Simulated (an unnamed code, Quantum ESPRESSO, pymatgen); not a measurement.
# LiTaO3: a ladder of relaxations against experiment

A determination of LiTaO3 (doi:10.1107/S010876819600777X, 1997; from the Crystallography Open Database) has the symmetry R3c by its coordinates and, in the standard setting, a = 5.1540 Å, c = 13.7830 Å, at 293 K. Of 1 other database entry left by a screen for date, conditions and known doubts (one for each paper, copies merged, outliers from papers on other subjects dropped), 1 agrees within 0.3 % on the edges; its volume differs by less than 0.1 %. The calculations give a static lattice, without the thermal and zero-point expansion that the measured cell holds, so a cell somewhat smaller than measured can be the better one. How near does each level of theory come, and at what cost?

Main program and level: unnamed code; plane-wave DFT, scalar-relativistic, without spin-orbit coupling; levels PBE, LDA, PBEsol, RPBE, PBE-D3(BJ) and PBE-D4, program as each step says.

### 1. Set-up

It takes space group R3c (No. 161, trigonal). The conventional cell has a = 5.154 Å, b = 5.154 Å, c = 13.783 Å, α = 90.00°, β = 90.00°, γ = 120.00°. Nearest to Li lie 6 O at 2.04 to 2.31 Å. Ta has 6 O at 1.91 to 2.07 Å nearest. O has 2 Ta at 1.91 to 2.07 Å and 2 Li at 2.04 to 2.31 Å nearest. Farther neighbours and most contacts between anions are not listed.

### 2. PBE, the base run

The work starts with PBE at the base settings of this series. The cutoff is 420 eV.

Contents of input.yaml:

```yaml
crystal:
  lattice:
    - [2.577, 1.4878316437, 4.5943333333]
    - [-2.577, 1.4878316437, 4.5943333333]
    - [0.0, -2.9756632874, 4.5943333333]
  atoms:
    - { symbol: Li, position: [0.2808, 0.2808, 0.2808] }
    - { symbol: Li, position: [0.7808, 0.7808, 0.7808] }
    - { symbol: Ta, position: [0.0009, 0.0009, 0.0009] }
    - { symbol: Ta, position: [0.5009, 0.5009, 0.5009] }
    - { symbol: O, position: [0.11927, 0.3637, 0.72643] }
    - { symbol: O, position: [0.72643, 0.11927, 0.3637] }
    - { symbol: O, position: [0.3637, 0.72643, 0.11927] }
    - { symbol: O, position: [0.22643, 0.8637, 0.61927] }
    - { symbol: O, position: [0.8637, 0.61927, 0.22643] }
    - { symbol: O, position: [0.61927, 0.22643, 0.8637] }
kpoints:
  mp_grid: { grid: [6, 6, 6] }
scf:
  occupations: { method: fermi_dirac, width: 0.05 }
hamiltonian:
  xc: pbe
  pseudopotentials: { kind: paw, paw: { folder: soft_1 } }
relax:
  f_tol: 0.01
  max_steps: 60
  cell: { stress_tol: 0.02 }
output:
  forces: true
  stress: true
  write_density: true
  write_potential: true
  elf: true
  volumetric_format: npy
```

On the command line:

```bash
$ dft run input.yaml --threads 8 --pin off --max-ram 16384MiB --backend cpu --events-out ev --progress --plain --runs-dir out
```

Numbers of over 12 decimals in the logs are rounded to 6 here.

Log:

```text
Engine: dft, aarch64-unknown-linux-gnu
Pseudopotentials: kind: paw
Pseudopotential: Li, paw, valence charge 3, recommended cutoff 420 eV (normal), soft_1/Li.paw
Pseudopotential: Ta, paw, valence charge 13, recommended cutoff 420 eV (normal), soft_1/Ta.paw
Pseudopotential: O, paw, valence charge 6, recommended cutoff 420 eV (normal), soft_1/O.paw
Functional definition: PBE
  parameter kappa = 0.804
  parameter beta = 0.066725
  exchange = pbe_x(kappa = kappa, mu = beta*pi^2/3)
  correlation = pbe_c(beta = beta)
Crystal: 10 atoms, lattice volume = 105.692 Å³
Basis set: ecut = 420 eV, 2079 PW (Γ), exchange–correlation on 80×80×80 points (8 copies of the dense FFT grid, shifted against one another)
Bands: 44, of which v1, the nominal top of the filled ones, is band 34 counted from 1 (33 counted from 0)
Symmetry: 6 space group operations
Space group: R3c (ITA 161), of the structure as read, at distance tolerance 4.7e-5 Å
k-points: 32 of 216 (time reversal used)
Non-local potential: Li, projectors of the file, l = 0: 3, l = 1: 2, l = 2: 1
Non-local potential: Ta, projectors of the file, l = 0: 3, l = 1: 2, l = 2: 2, l = 3: 1
Non-local potential: O, projectors of the file, l = 0: 2, l = 1: 2, l = 2: 1
PAW form: soft (Blöchl's): semilocal exchange-correlation on the pseudo side does not see the compensation charge
PAW one-centre angular grid: Li, 110 points (default); XC on 96 Gauss nodes
PAW one-centre angular grid: Ta, 590 points (default); XC on 64 Gauss nodes
PAW one-centre angular grid: O, 110 points (default); XC on 64 Gauss nodes
Initial density: superposition of atomic densities (chi_scale 0.1, normalization cell, long waves kept (reshape's long-wave potential 0.00 eV rms))
Initial wavefunctions: pseudopotential atomic-orbital guess
Functional: x = pbe(κ = 0.804, μ = 0.219515), c = pbe(β = 0.066725)
SCF iter   1: F=—  HF=-23693.424291 eV  |F-HF|=—  |Δ(HF+E_count)|=         —  Δρ=7.11e-2  dr2=4.41e0  ethr=3.10e-3  ⟨swp⟩=6.4  Hψ=5717  notcnv=0  defer=1
preconditioner: auto → Resta (q_TF=auto, 2.535 Å⁻¹)  ε∞=4.8  [insulator: Δε(μ)=4.389 eV  Ē_g=12.867 eV  σ=0.050 eV  W_gap=1.00  n_scr=26 (ndim 8)  ℏωp=25.0 eV  f_vac=0.000  D(μ)=0.00/eV (n_scr^D=0)  ε∞_Penn≈4.8]
SCF iter   2: F=—  HF=-23692.787359 eV  |F-HF|=—  |Δ(HF+E_count)|=   6.37e-1  Δρ=3.51e-2  dr2=7.36e-1  ethr=3.10e-3  ⟨swp⟩=2.1  Hψ=2533  notcnv=0  defer=117
SCF iter   3: F=—  HF=-23692.765985 eV  |F-HF|=—  |Δ(HF+E_count)|=   2.14e-2  Δρ=1.64e-2  dr2=1.98e-1  ethr=1.08e-3  ⟨swp⟩=2.0  Hψ=1494  notcnv=0  defer=117
SCF iter   4: F=—  HF=-23692.789302 eV  |F-HF|=—  |Δ(HF+E_count)|=   2.33e-2  Δρ=2.44e-3  dr2=6.40e-3  ethr=2.92e-4  ⟨swp⟩=3.0  Hψ=2582  notcnv=0  defer=117
SCF iter   5: F=—  HF=-23692.793632 eV  |F-HF|=—  |Δ(HF+E_count)|=   4.33e-3  Δρ=4.62e-4  dr2=2.31e-4  ethr=9.42e-6  ⟨swp⟩=2.0  Hψ=1901  notcnv=0  defer=117
SCF iter   6: F=—  HF=-23692.793909 eV  |F-HF|=—  |Δ(HF+E_count)|=   2.77e-4  Δρ=1.09e-4  dr2=1.70e-5  ethr=3.39e-7  ⟨swp⟩=2.1  Hψ=2023  notcnv=0  defer=117
SCF iter   7: F=—  HF=-23692.793933 eV  |F-HF|=—  |Δ(HF+E_count)|=   2.40e-5  Δρ=2.36e-5  dr2=6.76e-7  ethr=2.49e-8  ⟨swp⟩=2.0  Hψ=2152  notcnv=0  defer=117
SCF iter   8: F=-23692.793934 eV  HF=-23692.793934 eV  |F-HF|=2.43e-8  |Δ(HF+E_count)|=   1.04e-6  Δρ=4.06e-6  dr2=1.57e-8  ethr=1.47e-10  ⟨swp⟩=8.8  Hψ=8706  notcnv=0
SCF 1 converged in 8 iterations: F = -23692.793934 eV  dr2 = 1.57e-8
  greatest PAW one-centre occupation: 1.000 electrons in one spin orbital (limit 2), on the Li atom at site 1 (counted from 0), in its partial waves of l = 0
relax step   1: F+E_penalty+E_count = -23692.79393411 eV  Δ(F+E_penalty+E_count) = +0.000e0 eV  max|allowed force component| = 2.056e-1 eV/Å  Δτ_max = 0.0000 Å  P = +5.070 GPa  Ω = 105.692 Å³  (8 SCF iters, dr2 threshold 1.00e-7 eV, accepted)
[... from here on, the SCF cycles and remarks between the steps are left out ...]
relax step   2: F+E_penalty+E_count = -23692.82510832 eV  Δ(F+E_penalty+E_count) = -3.117e-2 eV  max|allowed force component| = 4.322e-2 eV/Å  Δτ_max = 0.0138 Å  P = -0.280 GPa  Ω = 108.000 Å³  energy of the carried Pulay correction = -5.501e-3 eV  (6 SCF iters, dr2 threshold 1.00e-6 eV, accepted)
relax step   3: F+E_penalty+E_count = -23692.82605503 eV  Δ(F+E_penalty+E_count) = -9.467e-4 eV  max|allowed force component| = 2.347e-2 eV/Å  Δτ_max = 0.0028 Å  P = +0.028 GPa  Ω = 107.932 Å³  energy of the carried Pulay correction = -5.339e-3 eV  (4 SCF iters, dr2 threshold 7.22e-7 eV, accepted)
relax step   4: F+E_penalty+E_count = -23692.82621333 eV  Δ(F+E_penalty+E_count) = -1.583e-4 eV  max|allowed force component| = 1.629e-2 eV/Å  Δτ_max = 0.0043 Å  P = +0.090 GPa  Ω = 108.046 Å³  energy of the carried Pulay correction = -5.609e-3 eV  (5 SCF iters, dr2 threshold 3.44e-8 eV, accepted)
relax step   5: F+E_penalty+E_count = -23692.82607944 eV  Δ(F+E_penalty+E_count) = +1.339e-4 eV  max|allowed force component| = 7.434e-3 eV/Å  Δτ_max = 0.0043 Å  P = -0.012 GPa  Ω = 108.161 Å³  energy of the carried Pulay correction = -5.879e-3 eV  (5 SCF iters, dr2 threshold 3.35e-8 eV, accepted)
relax step   6: F+E_penalty+E_count = -23692.82537740 eV  Δ(F+E_penalty+E_count) = +7.020e-4 eV  max|allowed force component| = 6.408e-2 eV/Å  Δτ_max = 0.0038 Å  P = -0.297 GPa  Ω = 108.156 Å³  energy of the carried Pulay correction = -5.868e-3 eV  (6 SCF iters, dr2 threshold 2.41e-9 eV, rejected (line search))
relax step   7: F+E_penalty+E_count = -23692.82614480 eV  Δ(F+E_penalty+E_count) = -6.536e-5 eV  max|allowed force component| = 3.263e-3 eV/Å  Δτ_max = 0.0019 Å  P = -0.006 GPa  Ω = 108.146 Å³  energy of the carried Pulay correction = -5.844e-3 eV  (8 SCF iters, accepted)
relax step   8: F+E_penalty+E_count = -23692.83279063 eV  Δ(F+E_penalty+E_count) = -6.646e-3 eV  max|allowed force component| = 3.489e-3 eV/Å  Δτ_max = 0.0000 Å  P = +0.111 GPa  Ω = 108.146 Å³  stress off target by 1.40e-1 GPa  SCF on the basis re-selected at this cell (its energy is not comparable with the rows above)  (6 SCF iters)
relax step   9: F+E_penalty+E_count = -23692.83262596 eV  Δ(F+E_penalty+E_count) = +1.647e-4 eV  max|allowed force component| = 9.797e-4 eV/Å  Δτ_max = 0.0015 Å  P = -0.002 GPa  Ω = 108.231 Å³  energy of the carried Pulay correction = -2.003e-4 eV  (5 SCF iters, dr2 threshold 4.87e-8 eV, accepted)
relax step  10: F+E_penalty+E_count = -23692.83281566 eV  Δ(F+E_penalty+E_count) = -1.897e-4 eV  max|allowed force component| = 9.933e-4 eV/Å  Δτ_max = 0.0000 Å  P = -0.001 GPa  Ω = 108.231 Å³  stress off target by 2.22e-3 GPa  SCF on the basis re-selected at this cell (its energy is not comparable with the rows above)  (5 SCF iters)
basis re-selected at this cell: Δ(F+E_penalty+E_count) = -1.897e-4 eV, ΔP = +0.002 GPa vs the last step (what re-selecting the basis moved, of the pressure what is left beyond the Pulay correction that the steps carried, after the strain that the cell walked since its last selection, with what the two solves' SCF thresholds leave and, on support functions, any second-order correction that the steps lacked; it is no m [...]
SCF converged after 5 iterations
Free energy (F): -23692.832816 eV
Harris-Foulkes:  -23692.832816 eV  (|F-HF|=7.28e-12)
Internal energy: -23692.832816 eV  (E = F + TS)
E sigma→0 (E₀):  -23692.832816 eV
Fermi energy:    9.243404 eV
--- Per-component energies (eV) ---
  E_band       = -615.191431
  E_kinetic    = 1818.994635
  E_local      = -4048.061750  (includes V_loc(G=0)·N_el)
  E_nonlocal   = 256.873673
  E_hartree    = 1447.534783
  E_xc         = -1087.907196
  E_vxc        = -1035.600679  (∫ρ·V_xc dr)
  E_paw        = -17635.075271  (= ΣΔE_a)
  E_vpaw       = -502.472140  (= ΣTr[D̂ρ^β])
  E_aug_tail   = 0.005264  (compensation charges beyond the density's cutoff)
  E_ewald      = -4445.196953
  E_smearing   = -0.000000  (= −TS)
  E_closure    = 0.000000  (closes the sum)
  Σ components = -23692.832816   (vs F -23692.832816, Δ=0.00e0)
--- Forces (eV/Å), atoms counted from 1 ---
  atom   1  Li    -0.00000000    -0.00000000    -0.00010786
  atom   2  Li     0.00000000    -0.00000000    -0.00010786
  atom   3  Ta     0.00000000     0.00000000     0.00099330
  atom   4  Ta    -0.00000000     0.00000000     0.00099330
  atom   5  O      0.00046124    -0.00019476    -0.00029507
  atom   6  O     -0.00006195     0.00049683    -0.00029507
  atom   7  O     -0.00039929    -0.00030207    -0.00029507
  atom   8  O      0.00039929    -0.00030207    -0.00029507
  atom   9  O     -0.00046124    -0.00019476    -0.00029507
  atom  10  O      0.00006195     0.00049683    -0.00029507
  max |Σ_I F_I| component: 4.67e-7 eV/Å
--- Stress (GPa, compression-positive) ---
       -0.002152       0.000000      -0.000000
        0.000000      -0.002152      -0.000000
       -0.000000       0.000000       0.002220
  P = ⅓ Tr σ = -0.0007 GPa (-0.007 kbar)
--- Band table (eV; the first three rows and the last of 32) ---
  k-point 0: bands = [... 30 lower, 6.8421, 6.9385, 7.3004, 7.3004, 11.1167, 11.1167, 11.4514, 13.1114, ... 6 higher]
  k-point 1: bands = [... 30 lower, 6.9371, 7.0007, 7.1798, 7.2396, 11.2514, 11.2694, 11.5934, 13.1325, ... 6 higher]
  k-point 2: bands = [... 30 lower, 6.9064, 6.9930, 7.1089, 7.2155, 11.5425, 11.6714, 12.0892, 12.8082, ... 6 higher]
  k-point 31: bands = [... 30 lower, 7.0282, 7.0282, 7.0282, 7.0282, 12.4641, 12.4641, 12.7296, 12.7296, ... 6 higher]
--- Relaxed structure (8 steps of the walk, 7 accepted, 2 SCFs on fresh bases) ---
  F+E_penalty+E_count = -23692.83281566 eV   max|allowed force component| = 9.933e-4 eV/Å   (the final SCF, on the basis selected at the relaxed cell)
  cell:  # Å, volume = 108.2306 Å³
    - [2.595434, 1.498475, 4.638094]
    - [-2.595434, 1.498475, 4.638094]
    - [5.671424986299316e-18, -2.996949, 4.638094]
  atoms:
    - { symbol: Li, position: [0.282301, 0.282301, 0.282301] }
    - { symbol: Li, position: [0.782301, 0.782301, 0.782301] }
    - { symbol: Ta, position: [0.000232766, 0.000232766, 0.000232766] }
    - { symbol: Ta, position: [0.500233, 0.500233, 0.500233] }
    - { symbol: O, position: [0.119135, 0.362483, 0.726948] }
    - { symbol: O, position: [0.726948, 0.119135, 0.362483] }
    - { symbol: O, position: [0.362483, 0.726948, 0.119135] }
    - { symbol: O, position: [0.226948, 0.862483, 0.619135] }
    - { symbol: O, position: [0.862483, 0.619135, 0.226948] }
    - { symbol: O, position: [0.619135, 0.226948, 0.862483] }
```

Wall time 22 s (8 threads of Arm Neoverse V1, shared host); peak memory 0.58 GiB; 2.7 min of CPU time.

Relaxation path:

```tsv
step	energy less that of the first step (eV)	largest force component (eV/Å)	pressure (GPa)	volume (Å³)
1	0.0000	0.2056	5.07	105.69
2	-0.0312	0.0432	-0.28	108.00
3	-0.0321	0.0235	0.03	107.93
4	-0.0323	0.0163	0.09	108.05
5	-0.0321	0.0074	-0.01	108.16
6	-0.0314	0.0641	-0.30	108.16
7	-0.0322	0.0033	-0.01	108.15
8*	-0.0389	0.0035	0.11	108.15
9	-0.0387	0.0010	0.00	108.23
10*	-0.0389	0.0010	0.00	108.23
```

Relaxation steps marked * repeat the geometry before them on a plane-wave basis chosen anew for their cell, so energy and pressure can jump there. Relaxation step 6 was tried and not accepted.

Forces are held to the 6 operations that the run works with; a distortion that breaks them can't arise in this run.

```tsv
conventional cell, symmetrised	before	after	change
a (Å)	5.154	5.191	+0.7 %
b (Å)	5.154	5.191	+0.7 %
c (Å)	13.783	13.914	+1.0 %
volume (Å³/atom)	10.57	10.82	+2.4 %
```

The atoms that moved most (Å, as changes of fractional coordinates times the final cell):

```tsv
atom	dx	dy	dz	length
Li2	0.000	0.000	0.021	0.021
Li1	0.000	0.000	0.021	0.021
Ta3	0.000	0.000	-0.009	0.009
Ta4	0.000	0.000	-0.009	0.009
O9	-0.003	-0.004	-0.004	0.006
O7	-0.005	-0.001	-0.004	0.006
O8	0.005	-0.001	-0.004	0.006
O5	0.003	-0.004	-0.004	0.006
```

The relaxed structure:

```cif
data_structure
_symmetry_space_group_name_H-M 'P 1'
_symmetry_Int_Tables_number 1
_cell_length_a 5.5221
_cell_length_b 5.5221
_cell_length_c 5.5221
_cell_angle_alpha 56.070
_cell_angle_beta 56.070
_cell_angle_gamma 56.070
_cell_volume 108.23
loop_
_atom_site_label
_atom_site_type_symbol
_atom_site_fract_x
_atom_site_fract_y
_atom_site_fract_z
_atom_site_occupancy
Li1 Li 0.28230 0.28230 0.28230 1
Li2 Li 0.78230 0.78230 0.78230 1
Ta3 Ta 0.00023 0.00023 0.00023 1
Ta4 Ta 0.50023 0.50023 0.50023 1
O5 O 0.11914 0.36248 0.72695 1
O6 O 0.72695 0.11914 0.36248 1
O7 O 0.36248 0.72695 0.11914 1
O8 O 0.22695 0.86248 0.61914 1
O9 O 0.86248 0.61914 0.22695 1
O10 O 0.61914 0.22695 0.86248 1
```

Conventional cell: a = 5.1909 Å (+0.72 %), c = 13.9143 Å (+0.95 %); volume 10.823 Å³ an atom.

PBE: volume error +2.4 %.

ELF in the ac plane of the conventional cell at fractional y = 0.000, with atoms of Li and Ta and O within 0.2 Å of it. It is the smooth field of the valence electrons, not physical close to the nuclei.

Ten even steps from '_' (0.01) to '@' (0.90), each cell a mean:
```
****==**%%%%**::______..****
----**%%**%%%%==____......--
__::**%%%%%%**::____________
____..----::..::----::______
__________..==##%%%%##==..__
::________::**%%++**@@##....
@@==______..==##%%%%%%==..%%
==....----::..::----::____--
__::**%%%%%%++::____________
__--##%%**%%%%==______..____
++====##%%%%**::________::==
==##==::----..__::--::::##++
**##--______..++%%%%##==++**
--::....____::##%%######----
____________..++##%%%%##--__
______..--==--..::----::____
____--**%%%%%%**::__________
::__==%%%%++##%%==________..
@@--..**%%%%%%**::______..%%
==..__..----::..::----::__--
____________..==##%%%%##==__
____..______::##%%####%%++..
++--..________==##%%%%++--++
==##==..----..__::--::::##++
```
Columns run along a (5.2 Å), rows up along c (13.9 Å), edges of the conventional cell, whose origin can differ from the input's. Atoms in or near the plane, at fractional coordinates: Li at (0.00, 0.72), Li at (0.00, 0.22), Ta at (0.00, 0.00), Ta at (0.00, 0.50), O at (0.37, 0.26), O at (0.28, 0.60), O at (0.62, 0.76), O at (0.68, 0.10).

Valence density in the ac plane of the conventional cell at fractional y = 0.000, with atoms of Li and Ta and O within 0.2 Å of it. It is the smooth field of the valence electrons, not physical close to the nuclei.

Values in e/Å³, 24 rows by 14 columns, each cell a mean:
```
4.1 3.1 1.2 1.3 2.0 1.4 0.5 0.1 0.1 0.1 0.1 0.4 2.0 4.0
0.9 0.6 0.9 3.0 5.9 4.1 1.1 0.2 0.1 0.1 0.1 0.2 0.4 0.8
0.1 0.1 0.4 1.1 2.0 1.5 0.6 0.2 0.1 0.1 0.1 0.1 0.1 0.1
0.0 0.0 0.1 0.1 0.2 0.2 0.2 0.2 0.2 0.2 0.1 0.1 0.0 0.0
0.0 0.0 0.0 0.0 0.1 0.1 0.3 1.0 2.1 1.9 0.7 0.2 0.1 0.0
0.6 0.1 0.0 0.0 0.1 0.1 0.5 2.6 6.6 6.1 2.0 0.4 0.1 0.4
6.4 1.4 0.1 0.0 0.1 0.1 0.3 1.1 2.4 2.2 0.8 0.2 0.4 4.2
1.6 0.3 0.1 0.2 0.2 0.2 0.2 0.2 0.2 0.2 0.1 0.1 0.1 1.0
0.1 0.1 0.4 1.3 2.0 1.3 0.4 0.1 0.1 0.1 0.1 0.1 0.1 0.1
0.2 0.3 1.0 3.9 6.4 3.7 0.9 0.2 0.1 0.1 0.1 0.1 0.2 0.2
1.8 1.1 0.8 1.6 2.2 1.3 0.4 0.1 0.1 0.1 0.1 0.2 0.6 1.5
4.1 3.8 1.2 0.3 0.2 0.2 0.1 0.1 0.1 0.2 0.2 0.5 2.5 4.3
4.1 3.1 0.9 0.2 0.1 0.1 0.1 0.3 0.9 1.9 1.6 1.0 2.1 4.0
0.9 0.5 0.2 0.1 0.1 0.1 0.1 0.6 2.6 5.7 4.5 1.5 0.6 0.8
0.1 0.1 0.1 0.1 0.1 0.1 0.1 0.3 1.0 2.0 1.6 0.6 0.2 0.1
0.0 0.0 0.0 0.1 0.2 0.2 0.2 0.2 0.2 0.2 0.2 0.1 0.0 0.0
0.0 0.0 0.1 0.4 1.4 2.3 1.5 0.5 0.2 0.1 0.0 0.0 0.0 0.0
0.6 0.2 0.2 1.0 4.3 7.3 4.4 1.0 0.2 0.1 0.0 0.0 0.1 0.4
6.4 1.4 0.2 0.5 1.6 2.6 1.7 0.5 0.2 0.1 0.0 0.0 0.3 4.2
1.6 0.3 0.1 0.1 0.2 0.2 0.2 0.2 0.2 0.2 0.2 0.1 0.1 1.0
0.1 0.1 0.1 0.1 0.1 0.1 0.1 0.3 0.8 1.8 1.8 0.7 0.2 0.1
0.2 0.2 0.2 0.1 0.1 0.1 0.1 0.5 2.1 5.7 5.5 1.9 0.5 0.2
1.8 1.0 0.3 0.1 0.1 0.1 0.1 0.2 0.8 2.0 2.0 1.0 0.9 1.6
4.1 3.7 1.1 0.3 0.2 0.1 0.1 0.1 0.1 0.2 0.3 0.6 2.6 4.4
```
Columns run along a (5.2 Å), rows up along c (13.9 Å), edges of the conventional cell, whose origin can differ from the input's. Atoms in or near the plane, at fractional coordinates: Li at (0.00, 0.72), Li at (0.00, 0.22), Ta at (0.00, 0.00), Ta at (0.00, 0.50), O at (0.37, 0.26), O at (0.28, 0.60), O at (0.62, 0.76), O at (0.68, 0.10).

### 3. LDA

The local density approximation comes next; it usually gives cells that are too small.

input.yaml, as its differences from that of step 2:

```diff
@@ -21,4 +21,4 @@
 hamiltonian:
-  xc: pbe
-  pseudopotentials: { kind: paw, paw: { folder: soft_1 } }
+  xc: lda
+  pseudopotentials: { kind: paw, paw: { folder: soft_1 }, xc_functional: pbe }
 relax:
@@ -30,5 +30 @@
   stress: true
-  write_density: true
-  write_potential: true
-  elf: true
-  volumetric_format: npy
```

Log:

```text
[...]
Crystal: 10 atoms, lattice volume = 105.692 Å³
Basis set: ecut = 420 eV, 2079 PW (Γ)
Bands: 44, of which v1, the nominal top of the filled ones, is band 34 counted from 1 (33 counted from 0)
Symmetry: 6 space group operations
[...]
k-points: 32 of 216 (time reversal used)
[...]
- { symbol: Ta, position: [-0.000786542, -0.000786542, -0.000786542] }
    - { symbol: Ta, position: [0.499213, 0.499213, 0.499213] }
    - { symbol: O, position: [0.113246, 0.370660, 0.724511] }
    - { symbol: O, position: [0.724511, 0.113246, 0.370660] }
    - { symbol: O, position: [0.370660, 0.724511, 0.113246] }
    - { symbol: O, position: [0.224511, 0.870660, 0.613246] }
    - { symbol: O, position: [0.870660, 0.613246, 0.224511] }
    - { symbol: O, position: [0.613246, 0.224511, 0.870660] }
[key lines of the parts left out:]
SCF converged after 4 iterations
Free energy (F): -23114.441377 eV
Fermi energy:    9.703274 eV
P = ⅓ Tr σ = -0.0115 GPa (-0.115 kbar)
```

It took 20 s on 8 threads; peak memory 0.54 GiB.

The PAW files were generated with PBE; the program regenerates their frozen core and local potential for this functional.

Conventional cell: a = 5.0726 Å (-1.58 %), c = 13.6543 Å (-0.93 %); volume 10.142 Å³ an atom.

LDA: volume error -4.0 %, against +2.4 % for PBE; the edges move by 2.28 % at most.

[end of part 1 of 2]

[Logs are printed without paths, hosts, clocks, repeated set-up lines and the standing remarks that a program may print on its own settings, such as how far it seeks lower states.]

[Hosts, paths, dates, database ids (printed as entryN), source tags and the programs' standing remarks are cut or masked in the printed files.]

[Quantum ESPRESSO's closing line is left out.]

[This study's Quantum ESPRESSO runs used version 7.5.]
